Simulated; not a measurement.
## Collinear magnetic orders of NaFeO2: cost of one run

LDA with U = 3.6 eV on Fe d; plane-wave spin-polarised DFT, collinear, default PAW files, self-consistent single point. The cell holds 8 atoms.

The database entry behind the starting cell differs from later determinations by our own check (an axis about 1.0 % short against later determinations), so it need not match the best structure at ambient conditions.

To compare like with like, the orbital state of the lowest run so far is carried over.

This order needs a doubled cell of 8 atoms.

Contents of input.yaml:

```yaml
crystal:
  lattice:
    - [1.5093688722, 0.8714345246, 5.311356463]
    - [-3.0187377444, 1.7428690492, 10.622712926]
    - [-1.5093688722, -0.8714345247, 10.622712926]
  atoms:
    - { symbol: Na, position: [0.0, 0.0, 0.0] }
    - { symbol: Na, position: [0.0, 0.5, 0.0] }
    - { symbol: Fe, position: [0.5, 0.0, 0.5], spin: 4.0 }
    - { symbol: Fe, position: [0.5, 0.5, 0.5], spin: -4.0 }
    - { symbol: O, position: [0.778, 0.0, 0.778] }
    - { symbol: O, position: [0.778, 0.5, 0.778] }
    - { symbol: O, position: [0.222, 0.0, 0.222] }
    - { symbol: O, position: [0.222, 0.5, 0.222] }
magnetization:
  spin_polarized: true
kpoints:
  mp_grid: { grid: [10, 5, 10] }
hamiltonian:
  xc: lda
  hubbard:
    occupation_matrices:
      a1_more:
        matrix:
          - [0.9959, 0.0, 0.0, 0.0, 0.0]
          - [0.0, 0.996, 0.0, 0.0, 0.0024]
          - [0.0, 0.0, 0.996, 0.0024, 0.0]
          - [0.0, 0.0, 0.0024, 0.9953, 0.0]
          - [0.0, 0.0024, 0.0, 0.0, 0.9953]
      a1_less:
        matrix:
          - [0.1005, 0.0, 0.0, 0.0, 0.0]
          - [0.0, 0.2108, 0.0, 0.0, -0.0988]
          - [0.0, 0.0, 0.2108, -0.0988, 0.0]
          - [0.0, 0.0, -0.0988, 0.1846, 0.0]
          - [0.0, -0.0988, 0.0, 0.0, 0.1846]
    sites:
      - { site: 2, l: d, u_eff: 3.6, starting_ns: [{ spin: up, occupation_matrix: a1_more }, { spin: down, occupation_matrix: a1_less }] }
      - { site: 3, l: d, u_eff: 3.6, starting_ns: [{ spin: up, occupation_matrix: a1_less }, { spin: down, occupation_matrix: a1_more }] }
scf:
  occupations: { method: fermi_dirac, width: 0.02 }
  lower_state_search: "off"
checkpoint:
  write: ground.run
  compress: false
  write_wavefunctions: false
  write_every: 100000
```

Run with:

```console
$ dft run input.yaml --threads 2 --pin off --max-ram 5120MiB --backend cpu --events-out ev --progress --plain --runs-dir out
```

The cutoff in use is 420 eV. For reference, a run of the same kind (4 atoms, 116 k-points, 25 bands, 803 plane waves and two spins; 18 SCF cycles) took 12 s and 0.48 GiB on the same hardware.

**Question.** How long does this run take on 2 threads of Arm Neoverse V1, shared host, and how much memory does it need?

A cutoff of 420 eV is a sphere of radius 10.5 Å⁻¹, so a cell of 84 Å³ holds about V·G³/6π² = 1,638 plane waves. Symmetry cuts the 10×5×10 mesh from 500 to 156 points. The run has 156 k-points, 50 bands, 1,631 plane waves and two spins. Taking the work of a cycle as k-points × spins × bands × plane waves, that is 5.5 times the reference, or 65 s at the reference's 18 cycles. The run needed as many. One copy of the wavefunctions takes 0.38 GiB at 16 bytes a coefficient, against 0.069 GiB in the reference; grids, projectors and work arrays come on top. Measured: about 52 s, with a peak of 1.1 GiB. The run was quicker than this simple count says.

[Logs and program files are shortened in this print: banners, set-up blocks, solver, clock and traceback lines can be left out without a mark of their own.]

[Logs are printed without paths, hosts, clocks, repeated set-up lines and the standing remarks that a program may print on its own settings, such as how far it seeks lower states.]

[Hosts, paths, dates, database ids (printed as entryN), source tags and the programs' standing remarks are cut or masked in the printed files.]

[Where a cell is said to come from a database of computed structures, the database is the Materials Project.]
